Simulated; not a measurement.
# Collinear magnetic orders of CuAs2O4 (Trippkeite)

Wanted: the moments of CuAs2O4 (Trippkeite) and the energy of each order that was tried.

Program: an electronic-structure code. Level of theory: PBEsol with U = 6 eV on Cu d; plane-wave spin-polarised DFT, collinear, default PAW files, self-consistent single point. Results are calculated unless marked as measured.

## (1) Set-up

The structure is tetragonal, space group P4_2/mbc (No. 135). Conventional cell: a = 8.592 Å, b = 8.592 Å, c = 5.573 Å, α = 90.00°, β = 90.00°, γ = 90.00°. Nearest to Cu lie 6 O at 1.95 to 2.47 Å. Nearest to As lie 3 O at 1.76 to 1.81 Å. O has 2 As at 1.81 Å and 1 Cu at 2.47 Å nearest. Nearest to O lie 1 As at 1.76 Å and 2 Cu at 1.95 Å. Farther neighbours and most contacts between anions are not listed.

## (2) Start 1: ferro ++++

The first start has every moment pointing the same way.

input.yaml

```yaml
crystal:
  lattice:
    - [8.592, 0.0, 0.0]
    - [0.0, 8.592, 0.0]
    - [0.0, 0.0, 5.573]
  atoms:
    - { symbol: Cu, position: [0.0, 0.5, 0.25], spin: 1.0 }
    - { symbol: Cu, position: [0.5, 0.0, 0.75], spin: 1.0 }
    - { symbol: Cu, position: [0.0, 0.5, 0.75], spin: 1.0 }
    - { symbol: Cu, position: [0.5, 0.0, 0.25], spin: 1.0 }
    - { symbol: As, position: [0.2008, 0.1613, 0.0] }
    - { symbol: As, position: [0.8387, 0.2008, 0.5] }
    - { symbol: As, position: [0.7992, 0.8387, 0.0] }
    - { symbol: As, position: [0.1613, 0.7992, 0.5] }
    - { symbol: As, position: [0.7008, 0.3387, 0.0] }
    - { symbol: As, position: [0.3387, 0.2992, 0.5] }
    - { symbol: As, position: [0.2992, 0.6613, 0.0] }
    - { symbol: As, position: [0.6613, 0.7008, 0.5] }
    - { symbol: O, position: [0.7034, 0.2034, 0.25] }
    - { symbol: O, position: [0.7966, 0.7034, 0.75] }
    - { symbol: O, position: [0.2966, 0.7966, 0.25] }
    - { symbol: O, position: [0.2034, 0.2966, 0.75] }
    - { symbol: O, position: [0.2966, 0.7966, 0.75] }
    - { symbol: O, position: [0.2034, 0.2966, 0.25] }
    - { symbol: O, position: [0.7034, 0.2034, 0.75] }
    - { symbol: O, position: [0.7966, 0.7034, 0.25] }
    - { symbol: O, position: [0.0971, 0.6246, 0.0] }
    - { symbol: O, position: [0.3754, 0.0971, 0.5] }
    - { symbol: O, position: [0.9029, 0.3754, 0.0] }
    - { symbol: O, position: [0.6246, 0.9029, 0.5] }
    - { symbol: O, position: [0.5971, 0.8754, 0.0] }
    - { symbol: O, position: [0.8754, 0.4029, 0.5] }
    - { symbol: O, position: [0.4029, 0.1246, 0.0] }
    - { symbol: O, position: [0.1246, 0.5971, 0.5] }
magnetization:
  spin_polarized: true
kpoints:
  mp_grid: { grid: [4, 4, 6] }
hamiltonian:
  xc: pbesol
  hubbard: { sites: [{ species: Cu, l: d, u_eff: 6.0 }] }
scf:
  occupations: { method: fermi_dirac, width: 0.02 }
checkpoint:
  write: ground.run
  compress: false
  write_wavefunctions: false
  write_every: 100000
```

Started as:

```bash
> dft run input.yaml --threads 32 --pin off --max-ram 143360MiB --backend cuda --events-out ev --progress --plain --runs-dir out
```

Numbers of over 12 decimals in the logs are rounded to 6 here.

What it wrote:

```text
Cu: projections on atomic orbitals take those of the free atom [Ne] 3s2 3p6 3d10 4s1, of charge +0.00 (hamiltonian.pseudopotentials.projection_atoms); the dataset's partial waves leave at most 2.0e-6 of an orbital's norm unspanned inside its sphere
As: projections on atomic orbitals take those of the free atom [Ar] 3d10 4s2 4p3, of charge +0.00 (hamiltonian.pseudopotentials.projection_atoms); the dataset's partial waves leave at most 1.7e-6 of an orbital's norm unspanned inside its sphere
O: projections on atomic orbitals take those of the free atom [He] 2s2 2p4, of charge +0.00 (hamiltonian.pseudopotentials.projection_atoms); the dataset's partial waves leave at most 1.9e-8 of an orbital's norm unspanned inside its sphere
Engine: dft, aarch64-unknown-linux-gnu
Pseudopotentials: kind: paw
Pseudopotential: Cu, paw, valence charge 19, recommended cutoff 420 eV (normal), Cu.paw
Pseudopotential: As, paw, valence charge 15, recommended cutoff 420 eV (normal), As.paw
Pseudopotential: O, paw, valence charge 6, recommended cutoff 420 eV (normal), O.paw
Functional definition: PBEsol
  exchange = pbesol_x
  correlation = pbesol_c
concurrent solve slots: 24 of 32 are kept, ahead of what memory takes: no pass of the eigensolver takes more rounds on 24
device memory: the entry about to start is reckoned to put 22.0 GiB on a device that reports 182.5 GiB free
GPU FFT provider: cuFFT
GPU libraries: cuBLAS 13.8.1, cuFFT 12.4.0, cuSOLVER 12.3.2
GPU matrix products: emulated (plane waves: as basis.precision tells), large ones in fixed point in workspaces of 1.00 GiB
Crystal: 28 atoms, lattice volume = 411.413 Å³
Basis set: ecut = 420 eV, 8043 PW (Γ)
Bands: 178, of which v1, the nominal top of the filled ones, is band 146 counted from 1 (145 counted from 0)
Symmetry: 16 space group operations
Space group: P42/mbc (ITA 135), of the structure as read, at distance tolerance 7.4e-5 Å
Magnetic group: BNS 135.483 (UNI 1143), of the structure as read, at distance tolerance 7.4e-5 Å
k-points: 24 of 96
Non-local potential: Cu, projectors of the file, l = 0: 3, l = 1: 2, l = 2: 3, l = 3: 1
Non-local potential: As, projectors of the file, l = 0: 2, l = 1: 2, l = 2: 3, l = 3: 1
Non-local potential: O, projectors of the file, l = 0: 2, l = 1: 2, l = 2: 1
PAW form: soft (Blöchl's): semilocal exchange-correlation on the pseudo side does not see the compensation charge
PAW frozen core: Cu, regenerated for the run's functional, and the local potential with it (the file was generated under x = pbe(κ = 0.804, μ = 0.219515), c = pbe(β = 0.066725))
PAW frozen core: As, regenerated for the run's functional, and the local potential with it (the file was generated under x = pbe(κ = 0.804, μ = 0.219515), c = pbe(β = 0.066725))
PAW frozen core: O, regenerated for the run's functional, and the local potential with it (the file was generated under x = pbe(κ = 0.804, μ = 0.219515), c = pbe(β = 0.066725))
PAW one-centre angular grid: Cu, 590 points (default); XC on 64 Gauss nodes
PAW one-centre angular grid: As, 590 points (default); XC on 64 Gauss nodes
PAW one-centre angular grid: O, 110 points (default); XC on 64 Gauss nodes
Initial density: superposition of atomic densities (chi_scale 0.1, normalization cell, long waves kept (reshape's long-wave potential 0.06 eV rms))
Starting moments: Σ|m| = 4 μB on 4 of 28 sites
Initial wavefunctions: pseudopotential atomic-orbital guess
GPU buffer pool allocated for 144000 grid points (all kernels)
GPU transforms: local potential and band sums: pruned to the plane-wave sphere, on 60×60×40
Functional: x = pbesol(κ = 0.804, μ = 0.123457), c = pbesol(β = 0.046)
SCF iter   1: F=—  HF=-73819.649783 eV  |F-HF|=—  |Δ(HF+E_count)|=         —  Δρ=8.82e-2 (↑2.93e-2 ↓8.82e-2)  dr2=4.36e1  dr2_m=7.61e0  M=0.832 μB ∫|m|=0.918 μB  β_m=0.30  ethr=3.10e-3  ⟨swp⟩=6.0  Hψ=29589  notcnv=0  defer=92
preconditioner: auto → Kerker (q_TF=auto, 2.577 Å⁻¹)  [metal: Δε(μ)=0.006 eV  Ē_g=13.285 eV  σ=0.020 eV  W_gap=0.07  n_scr=128 (ndim 8)  ℏωp=24.6 eV  f_vac=0.141  D(μ)=24.29/eV (n_scr^D=248)]
spin=Collinear: Kerker preconditioning applied to the charge; magnetization (m = ρ↑ − ρ↓) channel mixes plain (no charge-response kernel on spin).
SCF iter   2: F=—  HF=-73815.271122 eV  |F-HF|=—  |Δ(HF+E_count)|=    4.38e0  Δρ=2.94e-2 (↑2.94e-2 ↓2.93e-2)  dr2=6.50e0  dr2_m=1.13e0  M=3.260 μB ∫|m|=3.344 μB  β_m=0.30  ethr=3.10e-3  ⟨swp⟩=2.6  Hψ=17458  notcnv=0  defer=1108
SCF iter   3: F=—  HF=-73815.040845 eV  |F-HF|=—  |Δ(HF+E_count)|=   2.30e-1  Δρ=2.17e-2 (↑1.86e-2 ↓2.17e-2)  dr2=3.75e0  dr2_m=5.16e-1  M=3.983 μB ∫|m|=4.084 μB  β_m=0.30  ethr=2.23e-3  ⟨swp⟩=2.0  Hψ=12834  notcnv=0  defer=1110
SCF iter   4: F=—  HF=-73815.211782 eV  |F-HF|=—  |Δ(HF+E_count)|=   1.71e-1  Δρ=9.09e-3 (↑9.09e-3 ↓8.62e-3)  dr2=4.25e-1  dr2_m=2.20e-1  M=4.000 μB ∫|m|=4.137 μB  β_m=1.00  ethr=1.28e-3  ⟨swp⟩=2.5  Hψ=11575  notcnv=0  defer=1110
SCF iter   5: F=—  HF=-73815.688565 eV  |F-HF|=—  |Δ(HF+E_count)|=   4.77e-1  Δρ=1.21e-2 (↑4.43e-3 ↓1.21e-2)  dr2=7.02e-1  dr2_m=7.43e-2  M=4.000 μB ∫|m|=4.271 μB  β_m=1.00  ethr=1.46e-4  ⟨swp⟩=2.7  Hψ=17527  notcnv=0  defer=1102
SCF iter   6: F=—  HF=-73816.011703 eV  |F-HF|=—  |Δ(HF+E_count)|=   3.23e-1  Δρ=6.36e-3 (↑4.10e-3 ↓6.36e-3)  dr2=3.36e-1  dr2_m=6.16e-3  M=4.000 μB ∫|m|=4.283 μB  β_m=1.00  ethr=1.46e-4  ⟨swp⟩=2.0  Hψ=11024  notcnv=0  defer=1102
SCF iter   7: F=—  HF=-73816.209117 eV  |F-HF|=—  |Δ(HF+E_count)|=   1.97e-1  Δρ=2.07e-3 (↑1.69e-3 ↓2.07e-3)  dr2=6.00e-2  dr2_m=4.73e-4  M=4.000 μB ∫|m|=4.280 μB  β_m=0.30  ethr=1.15e-4  ⟨swp⟩=2.0  Hψ=11694  notcnv=0  defer=1196
Mixer restart at iter 7: flushing history
spin-set hold released at iteration 7 (site moments contracting): the magnetisation degrees of freedom join the quasi-Newton model from the next iteration; the mixer history was flushed
SCF iter   8: F=—  HF=-73816.365505 eV  |F-HF|=—  |Δ(HF+E_count)|=   1.56e-1  Δρ=3.47e-3 (↑1.25e-3 ↓3.47e-3)  dr2=8.59e-2  dr2_m=7.64e-3  M=4.000 μB ∫|m|=4.286 μB  β_m=0.65  ethr=2.06e-5  ⟨swp⟩=1.5  Hψ=9016  notcnv=0  defer=1196
preconditioner: auto → Resta (q_TF=auto, 2.577 Å⁻¹)  ε∞=4.7  [insulator: Δε(μ)=1.232 eV  Ē_g=12.789 eV  σ=0.020 eV  W_gap=1.00  n_scr=128 (ndim 8)  ℏωp=24.6 eV  f_vac=0.176  D(μ)=0.00/eV (n_scr^D=0)  ε∞_Penn≈4.7]
spin=Collinear: Resta preconditioning applied to the charge; magnetization (m = ρ↑ − ρ↓) channel mixes plain (no charge-response kernel on spin).
SCF iter   9: F=—  HF=-73816.580761 eV  |F-HF|=—  |Δ(HF+E_count)|=   2.15e-1  Δρ=2.27e-3 (↑2.27e-3 ↓1.36e-3)  dr2=1.46e-2  dr2_m=5.52e-3  M=4.000 μB ∫|m|=4.282 μB  β_m=0.78  ethr=2.06e-5  ⟨swp⟩=2.5  Hψ=14626  notcnv=0  defer=1196
SCF iter  10: F=—  HF=-73816.614959 eV  |F-HF|=—  |Δ(HF+E_count)|=   3.42e-2  Δρ=2.75e-3 (↑8.06e-4 ↓2.75e-3)  dr2=3.73e-2  dr2_m=4.33e-3  M=4.000 μB ∫|m|=4.279 μB  β_m=0.71  ethr=5.01e-6  ⟨swp⟩=2.5  Hψ=17062  notcnv=0  defer=1271
SCF iter  11: F=—  HF=-73816.605562 eV  |F-HF|=—  |Δ(HF+E_count)|=   9.40e-3  Δρ=4.62e-4 (↑4.03e-4 ↓4.62e-4)  dr2=1.85e-3  dr2_m=3.51e-5  M=4.000 μB ∫|m|=4.269 μB  β_m=0.65  ethr=5.01e-6  ⟨swp⟩=2.0  Hψ=14690  notcnv=0  defer=1271
SCF iter  12: F=—  HF=-73816.606279 eV  |F-HF|=—  |Δ(HF+E_count)|=   7.17e-4  Δρ=1.43e-4 (↑1.43e-4 ↓1.38e-4)  dr2=1.78e-4  dr2_m=1.01e-5  M=4.000 μB ∫|m|=4.267 μB  β_m=0.82  ethr=6.34e-7  ⟨swp⟩=2.0  Hψ=11430  notcnv=0  defer=1271
SCF iter  13: F=—  HF=-73816.604477 eV  |F-HF|=—  |Δ(HF+E_count)|=   1.80e-3  Δρ=7.06e-5 (↑4.86e-5 ↓7.06e-5)  dr2=4.39e-5  dr2_m=1.43e-6  M=4.000 μB ∫|m|=4.265 μB  β_m=0.81  ethr=6.10e-8  ⟨swp⟩=2.0  Hψ=11108  notcnv=0  defer=1271
SCF iter  14: F=—  HF=-73816.605487 eV  |F-HF|=—  |Δ(HF+E_count)|=   1.01e-3  Δρ=2.67e-5 (↑2.45e-5 ↓2.67e-5)  dr2=1.22e-5  dr2_m=3.15e-8  M=4.000 μB ∫|m|=4.265 μB  β_m=0.71  ethr=1.50e-8  ⟨swp⟩=2.0  Hψ=13513  notcnv=0  defer=1271
SCF iter  15: F=—  HF=-73816.605487 eV  |F-HF|=—  |Δ(HF+E_count)|=   3.74e-7  Δρ=9.44e-6 (↑8.27e-6 ↓9.44e-6)  dr2=2.14e-6  dr2_m=1.19e-8  M=4.000 μB ∫|m|=4.265 μB  β_m=0.85  ethr=4.18e-9  ⟨swp⟩=2.0  Hψ=11588  notcnv=0  defer=1271
SCF iter  16: F=—  HF=-73816.605490 eV  |F-HF|=—  |Δ(HF+E_count)|=   2.74e-6  Δρ=5.14e-6 (↑2.28e-6 ↓5.14e-6)  dr2=2.24e-7  dr2_m=2.01e-8  M=4.000 μB ∫|m|=4.265 μB  β_m=0.79  ethr=7.33e-10  ⟨swp⟩=2.0  Hψ=10825  notcnv=0  defer=1271
SCF iter  17: F=-73816.605490 eV  HF=-73816.605490 eV  |F-HF|=4.12e-9  |Δ(HF+E_count)|=   5.20e-8  Δρ=2.74e-6 (↑7.77e-7 ↓2.74e-6)  dr2=4.52e-8  dr2_m=5.54e-9  M=4.000 μB ∫|m|=4.265 μB  ethr=3.42e-11  ⟨swp⟩=3.0  Hψ=21568  notcnv=0
SCF 1 converged in 17 iterations: F = -73816.605490 eV  dr2 = 4.52e-8
  greatest PAW one-centre occupation: 1.000 electrons in one spin orbital (limit 2), on the Cu atom at site 3 (counted from 0), in its partial waves of l = 0
SCF converged after 17 iterations
Magnetization: 4.0000 μB (148.0000 up, 144.0000 down)
Absolute magnetization: 4.2061 μB (∫|ρ↑−ρ↓|, with the PAW one-centre terms)
Spin contamination: 0.0043 ħ² per cell (⟨S²⟩ above its minimum at these occupations)
Per-site moments (μB) at R_I (Å): [(0.670329, 0.802339), (0.670329, 0.802339), (0.670329, 0.802339), (0.670329, 0.802339), (0.000757806, 0.727997), (0.000757806, 0.727997), (0.000757806, 0.727997), (0.000757806, 0.727997), (0.000757806, 0.727997), (0.000757806, 0.727997), (0.000757806, 0.727997), (0.000757806, 0.727997), (0.013122, 0.748553), (0.013122, 0.748553), (0.013122, 0.748553), (0.013122, 0.748553), (0.013122, 0.748553), (0.013122, 0.748553), (0.013122, 0.748553), (0.013122, 0.748553), (0.128739, 0.727997), (0.128739, 0.727997), (0.128739, 0.727997), (0.128739, 0.727997), (0.128739, 0.727997), (0.128739, 0.727997), (0.128739, 0.727997), (0.128739, 0.727997)]
Free energy (F): -73816.605490 eV
Harris-Foulkes:  -73816.605490 eV  (|F-HF|=4.12e-9)
Internal energy: -73816.605490 eV  (E = F + TS)
E sigma→0 (E₀):  -73816.605490 eV
Fermi energy:    7.084069 eV
--- Per-component energies (eV) ---
  E_band       = -4799.890099
  E_kinetic    = 4798.389555
  E_local      = -50420.643278  (includes V_loc(G=0)·N_el)
  E_nonlocal   = -2981.827872
  E_hartree    = 23500.623673
  E_xc         = -2134.120522
  E_vxc        = -2568.621808  (∫ρ·V_xc dr)
  E_hubbard    = 3.301957  (on-site DFT+U / exact-exchange correction)
  E_vhub       = -105.260287  (the Hubbard potential's part of the band-sum identity)
  E_paw        = -23292.083166  (= ΣΔE_a)
  E_vpaw       = -523.181926  (= ΣTr[D̂ρ^β])
  E_aug_tail   = 0.040694  (compensation charges beyond the density's cutoff)
  E_ewald      = -23299.407376
  E_core_change = 9.120845  (= ΣΔE_core)
  E_smearing   = -0.000000  (= −TS)
  E_closure    = -0.000000  (closes the sum)
  Σ components = -73816.605490   (vs F -73816.605490, Δ=0.00e0)
Occupation matrices written to <dir>
```

Wall time 3 s (1 × NVIDIA GB200 with 32 threads of Arm Neoverse V2, shared host); peak memory 1.7 GiB; 24 s of CPU time.

In the SCF lines HF is the Harris–Foulkes energy and dr2 the Hartree energy of the density residual, in eV; the loop may stop once dr2 is under the threshold and the program's other checks hold. Hψ counts applications of the Hamiltonian.

Site moment by element, in μB:

```tsv
element	atoms	mean	spread (r.m.s.)	least	largest
Cu	4	0.670	0.000	0.670	0.670
As	8	0.001	0.000	0.001	0.001
O	16	0.071	0.058	0.013	0.129
```

The atoms farthest from the mean of their element:

```tsv
atom	x, y, z (Å)	site moment (μB)
O13	6.04, 1.75, 1.39	0.013
O14	6.84, 6.04, 4.18	0.013
O15	2.55, 6.84, 1.39	0.013
O16	1.75, 2.55, 4.18	0.013
O20	6.84, 6.04, 1.39	0.013
O19	6.04, 1.75, 4.18	0.013
O18	1.75, 2.55, 1.39	0.013
O17	2.55, 6.84, 4.18	0.013
```

The run ends ferromagnetic, with moments up to 0.670 μB.

## (3) Start 2: antiferro +−−+

Opposed moments come next; the k mesh has the same density, so that energies compare.

The shells start from the occupation matrices of the lowest run so far, in the hope that the orders share one orbital state.

Edit input.yaml of step 2 so:

```diff
@@ -7,4 +7,4 @@
     - { symbol: Cu, position: [0.0, 0.5, 0.25], spin: 1.0 }
-    - { symbol: Cu, position: [0.5, 0.0, 0.75], spin: 1.0 }
-    - { symbol: Cu, position: [0.0, 0.5, 0.75], spin: 1.0 }
+    - { symbol: Cu, position: [0.5, 0.0, 0.75], spin: -1.0 }
+    - { symbol: Cu, position: [0.0, 0.5, 0.75], spin: -1.0 }
     - { symbol: Cu, position: [0.5, 0.0, 0.25], spin: 1.0 }
@@ -40,5 +40,68 @@
   xc: pbesol
-  hubbard: { sites: [{ species: Cu, l: d, u_eff: 6.0 }] }
+  hubbard:
+    occupation_matrices:
+      a0_more:
+        matrix:
+          - [0.9956, 0.0, 0.0, 0.0, -0.0033]
+          - [0.0, 0.9947, -0.0024, 0.0, 0.0]
+          - [0.0, -0.0024, 0.9947, 0.0, 0.0]
+          - [0.0, 0.0, 0.0, 0.9976, 0.0]
+          - [-0.0033, 0.0, 0.0, 0.0, 0.9923]
+      a0_less:
+        matrix:
+          - [0.9953, 0.0, 0.0, 0.0, -0.004]
+          - [0.0, 0.6814, -0.3158, 0.0, 0.0]
+          - [0.0, -0.3158, 0.6814, 0.0, 0.0]
+          - [0.0, 0.0, 0.0, 0.9978, 0.0]
+          - [-0.004, 0.0, 0.0, 0.0, 0.9912]
+      a1_more:
+        matrix:
+          - [0.9956, 0.0, 0.0, 0.0, 0.0033]
+          - [0.0, 0.9947, 0.0024, 0.0, 0.0]
+          - [0.0, 0.0024, 0.9947, 0.0, 0.0]
+          - [0.0, 0.0, 0.0, 0.9976, 0.0]
+          - [0.0033, 0.0, 0.0, 0.0, 0.9923]
+      a1_less:
+        matrix:
+          - [0.9953, 0.0, 0.0, 0.0, 0.004]
+          - [0.0, 0.6814, 0.3158, 0.0, 0.0]
+          - [0.0, 0.3158, 0.6814, 0.0, 0.0]
+          - [0.0, 0.0, 0.0, 0.9978, 0.0]
+          - [0.004, 0.0, 0.0, 0.0, 0.9912]
+      a2_more:
+        matrix:
+          - [0.9956, 0.0, 0.0, 0.0, -0.0033]
+          - [0.0, 0.9947, -0.0024, 0.0, 0.0]
+          - [0.0, -0.0024, 0.9947, 0.0, 0.0]
+          - [0.0, 0.0, 0.0, 0.9976, 0.0]
+          - [-0.0033, 0.0, 0.0, 0.0, 0.9923]
+      a2_less:
+        matrix:
+          - [0.9953, 0.0, 0.0, 0.0, -0.004]
+          - [0.0, 0.6814, -0.3158, 0.0, 0.0]
+          - [0.0, -0.3158, 0.6814, 0.0, 0.0]
+          - [0.0, 0.0, 0.0, 0.9978, 0.0]
+          - [-0.004, 0.0, 0.0, 0.0, 0.9912]
+      a3_more:
+        matrix:
+          - [0.9956, 0.0, 0.0, 0.0, 0.0033]
+          - [0.0, 0.9947, 0.0024, 0.0, 0.0]
+          - [0.0, 0.0024, 0.9947, 0.0, 0.0]
+          - [0.0, 0.0, 0.0, 0.9976, 0.0]
+          - [0.0033, 0.0, 0.0, 0.0, 0.9923]
+      a3_less:
+        matrix:
+          - [0.9953, 0.0, 0.0, 0.0, 0.004]
+          - [0.0, 0.6814, 0.3158, 0.0, 0.0]
+          - [0.0, 0.3158, 0.6814, 0.0, 0.0]
+          - [0.0, 0.0, 0.0, 0.9978, 0.0]
+          - [0.004, 0.0, 0.0, 0.0, 0.9912]
+    sites:
+      - { site: 0, l: d, u_eff: 6.0, starting_ns: [{ spin: up, occupation_matrix: a0_more }, { spin: down, occupation_matrix: a0_less }] }
+      - { site: 1, l: d, u_eff: 6.0, starting_ns: [{ spin: up, occupation_matrix: a1_less }, { spin: down, occupation_matrix: a1_more }] }
+      - { site: 2, l: d, u_eff: 6.0, starting_ns: [{ spin: up, occupation_matrix: a2_less }, { spin: down, occupation_matrix: a2_more }] }
+      - { site: 3, l: d, u_eff: 6.0, starting_ns: [{ spin: up, occupation_matrix: a3_more }, { spin: down, occupation_matrix: a3_less }] }
 scf:
   occupations: { method: fermi_dirac, width: 0.02 }
+  lower_state_search: "off"
 checkpoint:
```

What it wrote:

```text
[...]
Crystal: 28 atoms, lattice volume = 411.413 Å³
Basis set: ecut = 420 eV, 8043 PW (Γ)
Bands: 178, of which v1, the nominal top of the filled ones, is band 146 counted from 1 (145 counted from 0)
Symmetry: 8 space group operations
[...]
k-points: 24 of 96 (time reversal used)
[...]
Starting moments: Σ|m| = 4 μB on 4 of 28 sites
Starting magnetic order: antiferromagnet; an inversion exchanges its spin sublattices: spin-degenerate at every k-point
[...]
SCF iter   1: F=—  HF=-73818.374143 eV  |F-HF|=—  |Δ(HF+E_count)|=         —  Δρ=3.67e-2 (↑3.67e-2 ↓3.67e-2)  dr2=1.22e1  dr2_m=1.55e0  M=0.000 μB ∫|m|=3.309 μB  β_m=0.30  ethr=3.10e-3  ⟨swp⟩=6.0  Hψ=29017  notcnv=0  defer=328
[...]
SCF iter   2: F=—  HF=-73816.874708 eV  |F-HF|=—  |Δ(HF+E_count)|=    1.50e0  Δρ=2.45e-2 (↑2.45e-2 ↓2.45e-2)  dr2=4.87e0  dr2_m=4.96e-1  M=0.000 μB ∫|m|=3.546 μB  β_m=0.30  ethr=3.10e-3  ⟨swp⟩=2.0  Hψ=12980  notcnv=0  defer=1112
[...]
SCF iter   8: F=—  HF=-73816.565545 eV  |F-HF|=—  |Δ(HF+E_count)|=   1.27e-2  Δρ=3.23e-4 (↑3.23e-4 ↓3.23e-4)  dr2=9.04e-4  dr2_m=6.10e-5  M=0.000 μB ∫|m|=3.690 μB  β_m=0.30  ethr=1.11e-6  ⟨swp⟩=2.0  Hψ=10590  notcnv=0  defer=1218
[...]
SCF iter  16: F=-73816.574806 eV  HF=-73816.574806 eV  |F-HF|=7.36e-9  |Δ(HF+E_count)|=   5.44e-8  Δρ=2.09e-6 (↑2.09e-6 ↓2.09e-6)  dr2=5.90e-8  dr2_m=1.75e-9  M=0.000 μB ∫|m|=3.694 μB  ethr=3.42e-11  ⟨swp⟩=2.9  Hψ=17468  notcnv=0
SCF 1 converged in 16 iterations: F = -73816.574806 eV  dr2 = 5.90e-8
[...]
SCF converged after 16 iterations
Magnetization: 0.0000 μB (146.0000 up, 146.0000 down)
Absolute magnetization: 3.6723 μB (∫|ρ↑−ρ↓|, with the PAW one-centre terms)
[...]
Per-site moments (μB) at R_I (Å): [(0.671622, 0.802339), (-0.671622, 0.802339), (-0.671622, 0.802339), (0.671622, 0.802339), (-1.4518222432996074e-10, 0.727997), (-1.4518238549821655e-10, 0.727997), (-1.4518224258845882e-10, 0.727997), (-1.4518234142914413e-10, 0.727997), (-1.4518235206056422e-10, 0.727997), (-1.4518228843581033e-10, 0.727997), (-1.451823383032503e-10, 0.727997), (-1.4518252407930878e-10, 0.727997), (-0.010693, 0.748553), (0.010693, 0.748553), (-0.010693, 0.7485534280 [...]
Free energy (F): -73816.574806 eV
[...]
Internal energy: -73816.574806 eV  (E = F + TS)
E sigma→0 (E₀):  -73816.574806 eV
Fermi energy:    7.067181 eV
[...]
--- Specified on-site occupations, and those of the state reported ---
  electrons in the specified blocks: 37.2880 specified, 37.2762 found
  site 2 (l=d) ↑: largest change of an orbital's occupation 0.0030; electrons 4.3471 specified, 4.3449 found; spectral distance 0.0031
[...]
site 0 (l=d) ↓: largest change of an orbital's occupation 0.0030; electrons 4.3471 specified, 4.3449 found; spectral distance 0.0031
[...]
Occupation matrices written to <dir>
```

Wall time 3.4 s (1 × NVIDIA GB200 with 32 threads); peak memory 1.7 GiB; 23 s of CPU time.

Site moment by element, in μB:

```tsv
element	atoms	mean	spread (r.m.s.)	least	largest
Cu	4	0.000	0.672	-0.672	0.672
As	8	0.000	0.000	0.000	0.000
O	16	0.000	0.008	-0.011	0.011
```

The atoms farthest from the mean of their element:

```tsv
atom	x, y, z (Å)	site moment (μB)
Cu1	0.00, 4.30, 1.39	0.672
Cu2	4.30, 0.00, 4.18	-0.672
Cu3	0.00, 4.30, 4.18	-0.672
Cu4	4.30, 0.00, 1.39	0.672
O13	6.04, 1.75, 1.39	-0.011
O15	2.55, 6.84, 1.39	-0.011
O20	6.84, 6.04, 1.39	-0.011
O18	1.75, 2.55, 1.39	-0.011
```

The run ends antiferromagnetic, with moments up to 0.672 μB, 1.10 meV an atom above the first run in free energy.

(Part 1 of 2 ends here.)

[Logs and program files are shortened in this print: banners, set-up blocks, solver, clock and traceback lines can be left out without a mark of their own.]

[Logs are printed without paths, hosts, clocks, repeated set-up lines and the standing remarks that a program may print on its own settings, such as how far it seeks lower states.]

[Hosts, paths, dates, database ids (printed as entryN), source tags and the programs' standing remarks are cut or masked in the printed files.]

[Where a cell is said to come from a database of computed structures, the database is the Materials Project.]
